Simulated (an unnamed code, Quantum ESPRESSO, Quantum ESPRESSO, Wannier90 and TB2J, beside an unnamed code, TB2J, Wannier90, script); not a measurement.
**MnTlO2: exchange couplings from Wannier functions**

Aim: the exchange couplings of MnTlO2 from a Wannier model by TB2J, checked against a sum over the plane-wave states themselves.

Calculated with Quantum ESPRESSO, Wannier90 and TB2J, beside the unnamed code; PBE, plane waves, collinear spins.

This account leaves out most program logs.

In doubt: couplings from runs with rigid moments are approximate, which bears on exchange couplings and what follows from them.

### 1. Set-up

The structure is trigonal, space group P-3m1 (No. 164). Conventional cell: a = 3.611 Å, b = 3.611 Å, c = 6.983 Å, α = 90.00°, β = 90.00°, γ = 120.00°. Nearest to Mn lie 6 O at 2.45 Å. Tl has 6 O at 3.04 Å nearest. O has 3 Mn at 2.45 Å nearest. invented: TlCrTe2 (P-3m1) with Mn for Cr, O for Te. Farther neighbours and most contacts between anions are not listed.

Structure file:

```cif
data_structure
_symmetry_space_group_name_H-M 'P-3m1'
_symmetry_Int_Tables_number 164
_cell_length_a 3.6106
_cell_length_b 3.6106
_cell_length_c 6.9834
_cell_angle_alpha 90.000
_cell_angle_beta 90.000
_cell_angle_gamma 120.000
_cell_volume 78.84
loop_
_atom_site_label
_atom_site_type_symbol
_atom_site_symmetry_multiplicity
_atom_site_Wyckoff_symbol
_atom_site_fract_x
_atom_site_fract_y
_atom_site_fract_z
_atom_site_occupancy
Mn1 Mn 1 b 0.00000 0.00000 0.50000 1
Tl1 Tl 1 a 0.00000 0.00000 0.00000 1
O1 O 2 d 0.66667 0.33333 0.68330 1
```

Invented: TlCrTe2 (P-3m1) with Mn for Cr, O for Te.

 

### 2. Collinear state

Isotropic couplings come from the two spin channels of a collinear state, so this run has no spin–orbit coupling. It also sets the energy scale for the windows.

Starting order: parallel moments.

File scf.in:

```
&control
  calculation = 'scf', prefix = 'w', outdir = './tmp', pseudo_dir = './pseudo'
/
&system
  ibrav = 0, nat = 4, ntyp = 3
  ecutwfc = 82
  occupations = 'smearing', smearing = 'mp', degauss = 0.009996
  nbnd = 30
  nspin = 2
  starting_magnetization(1) = 0.450
/
&electrons
  conv_thr = 1e-09, mixing_beta = 0.4, mixing_mode = 'local-TF', electron_maxstep = 100
/
CELL_PARAMETERS angstrom
 3.61062500 0.00000000 0.00000000
 -1.80531200 3.12689300 0.00000000
 0.00000000 0.00000000 6.98335800
ATOMIC_SPECIES
 Mn 1.0 Mn.upf
 Tl 1.0 Tl.upf
 O 1.0 O.upf
ATOMIC_POSITIONS crystal
 Mn 0.00000000 0.00000000 0.50000000
 Tl 0.00000000 0.00000000 0.00000000
 O 0.66666667 0.33333333 0.68330262
 O 0.33333333 0.66666667 0.31669738
K_POINTS automatic
 7 7 3 0 0 0
```

Command:

```
$ OMP_NUM_THREADS=1 mpirun -n 2 pw.x -nk 2 -in scf.in > scf.out
```

Read from the output:

- Fermi energy: 5.923 eV
- magnetization: 4 μB
- absolute magnetization: 5.05 μB

Spin moment in the sphere by atom:

```tsv
atom	spin moment in the sphere (μB)
Mn1	4.11
Tl2	0.01
O3	-0.25
O4	-0.25
```

The run ends ferromagnetic, in the typed pattern.

### 3. States on the Wannier mesh

This interface needs every point of a uniform mesh, without symmetry, and many empty states for the outer window.

File nscf.in:

```
&control
  calculation = 'nscf', prefix = 'w', outdir = './tmp', pseudo_dir = './pseudo', verbosity = 'low'
/
&system
  ibrav = 0, nat = 4, ntyp = 3
  ecutwfc = 82
  occupations = 'smearing', smearing = 'mp', degauss = 0.009996
  nbnd = 40
  nspin = 2
  starting_magnetization(1) = 0.450
  nosym = .true., noinv = .true.
/
&electrons
  conv_thr = 1e-09, mixing_beta = 0.4, mixing_mode = 'local-TF', electron_maxstep = 100, diago_full_acc = .true.
/
CELL_PARAMETERS angstrom
 3.61062500 0.00000000 0.00000000
 -1.80531200 3.12689300 0.00000000
 0.00000000 0.00000000 6.98335800
ATOMIC_SPECIES
 Mn 1.0 Mn.upf
 Tl 1.0 Tl.upf
 O 1.0 O.upf
ATOMIC_POSITIONS crystal
 Mn 0.00000000 0.00000000 0.50000000
 Tl 0.00000000 0.00000000 0.00000000
 O 0.66666667 0.33333333 0.68330262
 O 0.33333333 0.66666667 0.31669738
K_POINTS crystal
75
 0.0000000000 0.0000000000 0.0000000000 0.01333333
 0.0000000000 0.0000000000 0.3333333333 0.01333333
 0.0000000000 0.0000000000 0.6666666667 0.01333333
 ... (the rest of the uniform mesh)
```

Command:

```
$ OMP_NUM_THREADS=1 mpirun -n 2 pw.x -nk 2 -in nscf.in > nscf.out
```

### 4. The interface to Wannier90, spin up

Overlaps and projections are written for Wannier90; the same call with spin_component = 'down' serves the other channel.

File pw2wan.in:

```
&inputpp
  outdir = './tmp', prefix = 'w', seedname = 'w_up'
  write_mmn = .true., write_amn = .true., spin_component = 'up'
/
```

Command:

```
$ OMP_NUM_THREADS=1 mpirun -n 2 pw2wannier90.x -in pw2wan.in > pw2wannier90_up.out
```

### 5. Wannier90, spin up

The subspace is chosen for smoothness across the zone with the frozen states kept; with no localisation steps the functions are the projections of the trial orbitals on that subspace.

File w_up.win:

```
num_wann = 23
num_bands = 36
exclude_bands = 1-4
dis_win_max = 23.92
dis_froz_max = 8.92
dis_num_iter = 200
dis_conv_tol = 1e-7
dis_mix_ratio = 0.8
num_iter = 0
conv_tol = 1e-6
conv_window = 4
num_print_cycles = 50
guiding_centres = true
write_hr = true
write_xyz = true
begin projections
f=0.000000,0.000000,0.500000:s;d
f=0.000000,0.000000,0.000000:s;p;d
f=0.666667,0.333333,0.683303:s;p
f=0.333333,0.666667,0.316697:s;p
end projections
begin unit_cell_cart
ang
 3.61062500 0.00000000 0.00000000
 -1.80531200 3.12689300 0.00000000
 0.00000000 0.00000000 6.98335800
end unit_cell_cart
begin atoms_frac
Mn 0.00000000 0.00000000 0.50000000
Tl 0.00000000 0.00000000 0.00000000
O 0.66666667 0.33333333 0.68330262
O 0.33333333 0.66666667 0.31669738
end atoms_frac
mp_grid = 5 5 3
begin kpoints
 0.0000000000 0.0000000000 0.0000000000
 0.0000000000 0.0000000000 0.3333333333
 0.0000000000 0.0000000000 0.6666666667
 ... (the rest of the uniform mesh)
end kpoints
```

Command:

```
$ OMP_NUM_THREADS=1 mpirun -n 2 wannier90.x w_up > wannier90_up.out
```

Read from the output:

```
gauge-invariant spread : 16.06 Å²
diagonal spread        : 0.001518 Å²
off-diagonal spread    : 7.843 Å²
total spread           : 23.91 Å²
```

Interpolated by postw90 (geninterp) along a path through the zone, the model misses the run's bands near the Fermi energy by 11 meV r.m.s. (82 meV at most).

### 6. Wannier90, spin down

w_dn.win is the same file as w_up.win; the overlaps are those of the other spin channel.

Command:

```
$ OMP_NUM_THREADS=1 mpirun -n 2 wannier90.x w_dn > wannier90_dn.out
```

Numbers from this step:

- gauge-invariant spread: 16.33 Å²
- diagonal spread: 9.02e-4 Å²
- off-diagonal spread: 7.751 Å²
- total spread: 24.08 Å²

Interpolated by postw90 (geninterp) along a path through the zone, the model misses the run's bands near the Fermi energy by 8.2 meV r.m.s. (35 meV at most).

### 7. Couplings by TB2J, mesh 5×5×3

TB2J builds Green's functions from the two spin models and rotates the on-site exchange splitting of each magnetic atom.

Command:

```
$ OMP_NUM_THREADS=1 wann2J.py --posfile POSCAR --efermi 5.9230 --kmesh 5 5 3 --elements Mn --prefix_up w_up --prefix_down w_dn --emin -17.7 --nz 60 --rcut 8 --np 1 --output_path TB2J_results > tb2j.out
```

Hardware: 1 MPI rank.

exchange.out, its first lines:

```text
==========================================================================================
Information:
Exchange parameters generated by TB2J 0.9.22
 Input from collinear Wannier90 data.
 Tight binding data from ./.
 Prefix of wannier function files:w_up and w_dn.
Warning: Please check if the noise level of Wannier function Hamiltonian to make sure it is much smaller than the exchange values.

Wannier90 WS interpolation: global ndegen Wigner-Seitz weights (scheme 1).

==========================================================================================
Cell (Angstrom):
3.61062500  0.00000000  0.00000000
-1.80531200  3.12689300  0.00000000
0.00000000  0.00000000  6.98335800

==========================================================================================
Atoms:
(Note: charge and magmoms only count the wannier functions.)
Atom number        x             y             z       w_charge  w_magmom
Mn1             0.00000000    0.00000000    3.49167900    5.4189    4.3997
Tl1             0.00000000    0.00000000    0.00000000   12.2223    0.0286
O1              1.80531268    1.04229766    4.77174682    7.1543   -0.2392
O2              0.00000032    2.08459534    2.21161118    7.1543   -0.2392
Total                                                    31.9498    3.9498

==========================================================================================
Orbitals used in decomposition:
The name of the orbitals for the decomposition:
Mn1 : ['orb_1', 'orb_2', 'orb_3', 'orb_4', 'orb_5', 'orb_6']

==========================================================================================
Exchange:
    i      j          R        J_iso(meV)          vector          distance(A)
----------------------------------------------------------------------------------------
   Mn1   Mn1   (  0,  -1,   0)  3.3755   ( 1.805, -3.127,  0.000)  3.611
J_iso:  3.3755
Combined J tensor (meV) [J = Jiso*I + DMI_antisymmetric + Jani_symmetric]:
[[3.375 0.    0.   ]
 [0.    3.375 0.   ]
 [0.    0.    3.375]]
----------------------------------------------------------------------------------------
   Mn1   Mn1   (  0,   1,   0)  3.3755   (-1.805,  3.127,  0.000)  3.611
J_iso:  3.3755
Combined J tensor (meV) [J = Jiso*I + DMI_antisymmetric + Jani_symmetric]:
[[3.375 0.    0.   ]
 [0.    3.375 0.   ]
 [0.    0.    3.375]]
----------------------------------------------------------------------------------------
   Mn1   Mn1   ( -1,   0,   0)  3.3755   (-3.611,  0.000,  0.000)  3.611
J_iso:  3.3755
Combined J tensor (meV) [J = Jiso*I + DMI_antisymmetric + Jani_symmetric]:
[[3.375 0.    0.   ]
 [0.    3.375 0.   ]
 [0.    0.    3.375]]
----------------------------------------------------------------------------------------
   Mn1   Mn1   (  1,   0,   0)  3.3755   ( 3.611,  0.000,  0.000)  3.611
J_iso:  3.3755
Combined J tensor (meV) [J = Jiso*I + DMI_antisymmetric + Jani_symmetric]:
[[3.375 0.    0.   ]
```

### 8. Couplings by TB2J, mesh 7×7×3

A finer mesh tests the convergence of the sums.

Command:

```
$ OMP_NUM_THREADS=1 wann2J.py --posfile POSCAR --efermi 5.9230 --kmesh 7 7 3 --elements Mn --prefix_up w_up --prefix_down w_dn --emin -17.7 --nz 60 --rcut 8 --np 1 --output_path TB2J_results > tb2j.out
```

Hardware: 1 MPI rank.

From the coarser to the finer mesh the mean of the nearest shell goes from 3.38 to 3.25 meV.

### 9. The force theorem without a model

The same theorem can be summed over the plane-wave states with the whole exchange field, which needs no model and serves as the reference.

File input.yaml:

```yaml
crystal:
  lattice:
    - [3.610625, 0.0, 0.0]
    - [-1.805312, 3.126893, 0.0]
    - [0.0, 0.0, 6.983358]
  atoms:
    - { symbol: Mn, position: [0.0, 0.0, 0.5], spin: 4.5 }
    - { symbol: Tl, position: [0.0, 0.0, 0.0] }
    - { symbol: O, position: [0.66666667, 0.33333333, 0.68330262] }
    - { symbol: O, position: [0.33333333, 0.66666667, 0.31669738] }
magnetization:
  spin_polarized: true
kpoints:
  mp_grid: { grid: [7, 7, 3] }
scf:
  occupations: { method: fermi_dirac, width: 0.1 }
  max_iter: 120
hamiltonian:
  xc: pbe
output:
  eigenstates:
    nscf_kmesh: { grid: [8, 8, 4] }
    top_band: c60
    exchange_couplings: { magnetic: [{ species: Mn }], moments: rigid }
```

Command:

```
$ dft run input.yaml --threads 2 --pin off --max-ram 5120MiB --backend cpu --events-out ev --progress --plain --runs-dir out
```

Wall time 14 s (2 threads); peak memory 0.52 GiB; 28 s of CPU time.

Both sets by shell (meV; means, or a range where the pairs of a shell differ clearly):

```tsv
pair	distance (Å)	pairs	TB2J	without a model
Mn-Mn	3.611	6	3.25	2.74
Mn-Mn	6.254	6	0.139	0.111
Mn-Mn	6.983	2	0.283	0.384
Mn-Mn	7.221	6	0.552	0.414
```

### 10. Summary of results

| Property | Result |
| --- | --- |
| J of Mn-Mn at 3.611 Å, TB2J (E = −Σ J e·e, ordered pairs) | 3.25 meV |
| J of Mn-Mn at 3.611 Å, without a model | 2.74 meV |
| r.m.s. difference over the listed pairs | 19 % of the reference |

What this shows: For the strongest shell of the reference, Mn-Mn at 3.611 Å, TB2J gives 3.25 meV and the sum without a model 2.74 meV; over all listed pairs the two differ by 19 % of the reference (r.m.s.). That is under the 25 % taken as the bar, though single shells miss by more. TB2J takes the on-site part of the exchange splitting and leaves out spin-dependent hoppings, so its couplings hang on the Wannier functions. The reference is free of that choice, but its convergence in the mesh wasn't tested. Potentials (norm-conserving and PAW), meshes and smearings (0.136 and 0.1 eV) differ too, and the largest site moments are 4.11 and 4.06 μB. O carries a moment too, and its couplings are in neither set. Both rotate rigid moments at a frozen potential, which can miss size and sign. The typed state was kept; it was not shown to be the lowest, and a real sample may order otherwise.

[Logs and program files are shortened in this print: banners, set-up blocks, solver, clock and traceback lines can be left out without a mark of their own.]

[Logs are printed without paths, hosts, clocks, repeated set-up lines and the standing remarks that a program may print on its own settings, such as how far it seeks lower states.]

[Hosts, paths, dates, database ids (printed as entryN), source tags and the programs' standing remarks are cut or masked in the printed files.]

[Where a cell is said to come from a database of computed structures, the database is the Materials Project.]

[Lattice constants of own cells that a recipe calls measured were typed without a cited source.]

[This study's Quantum ESPRESSO runs used version 7.5.]
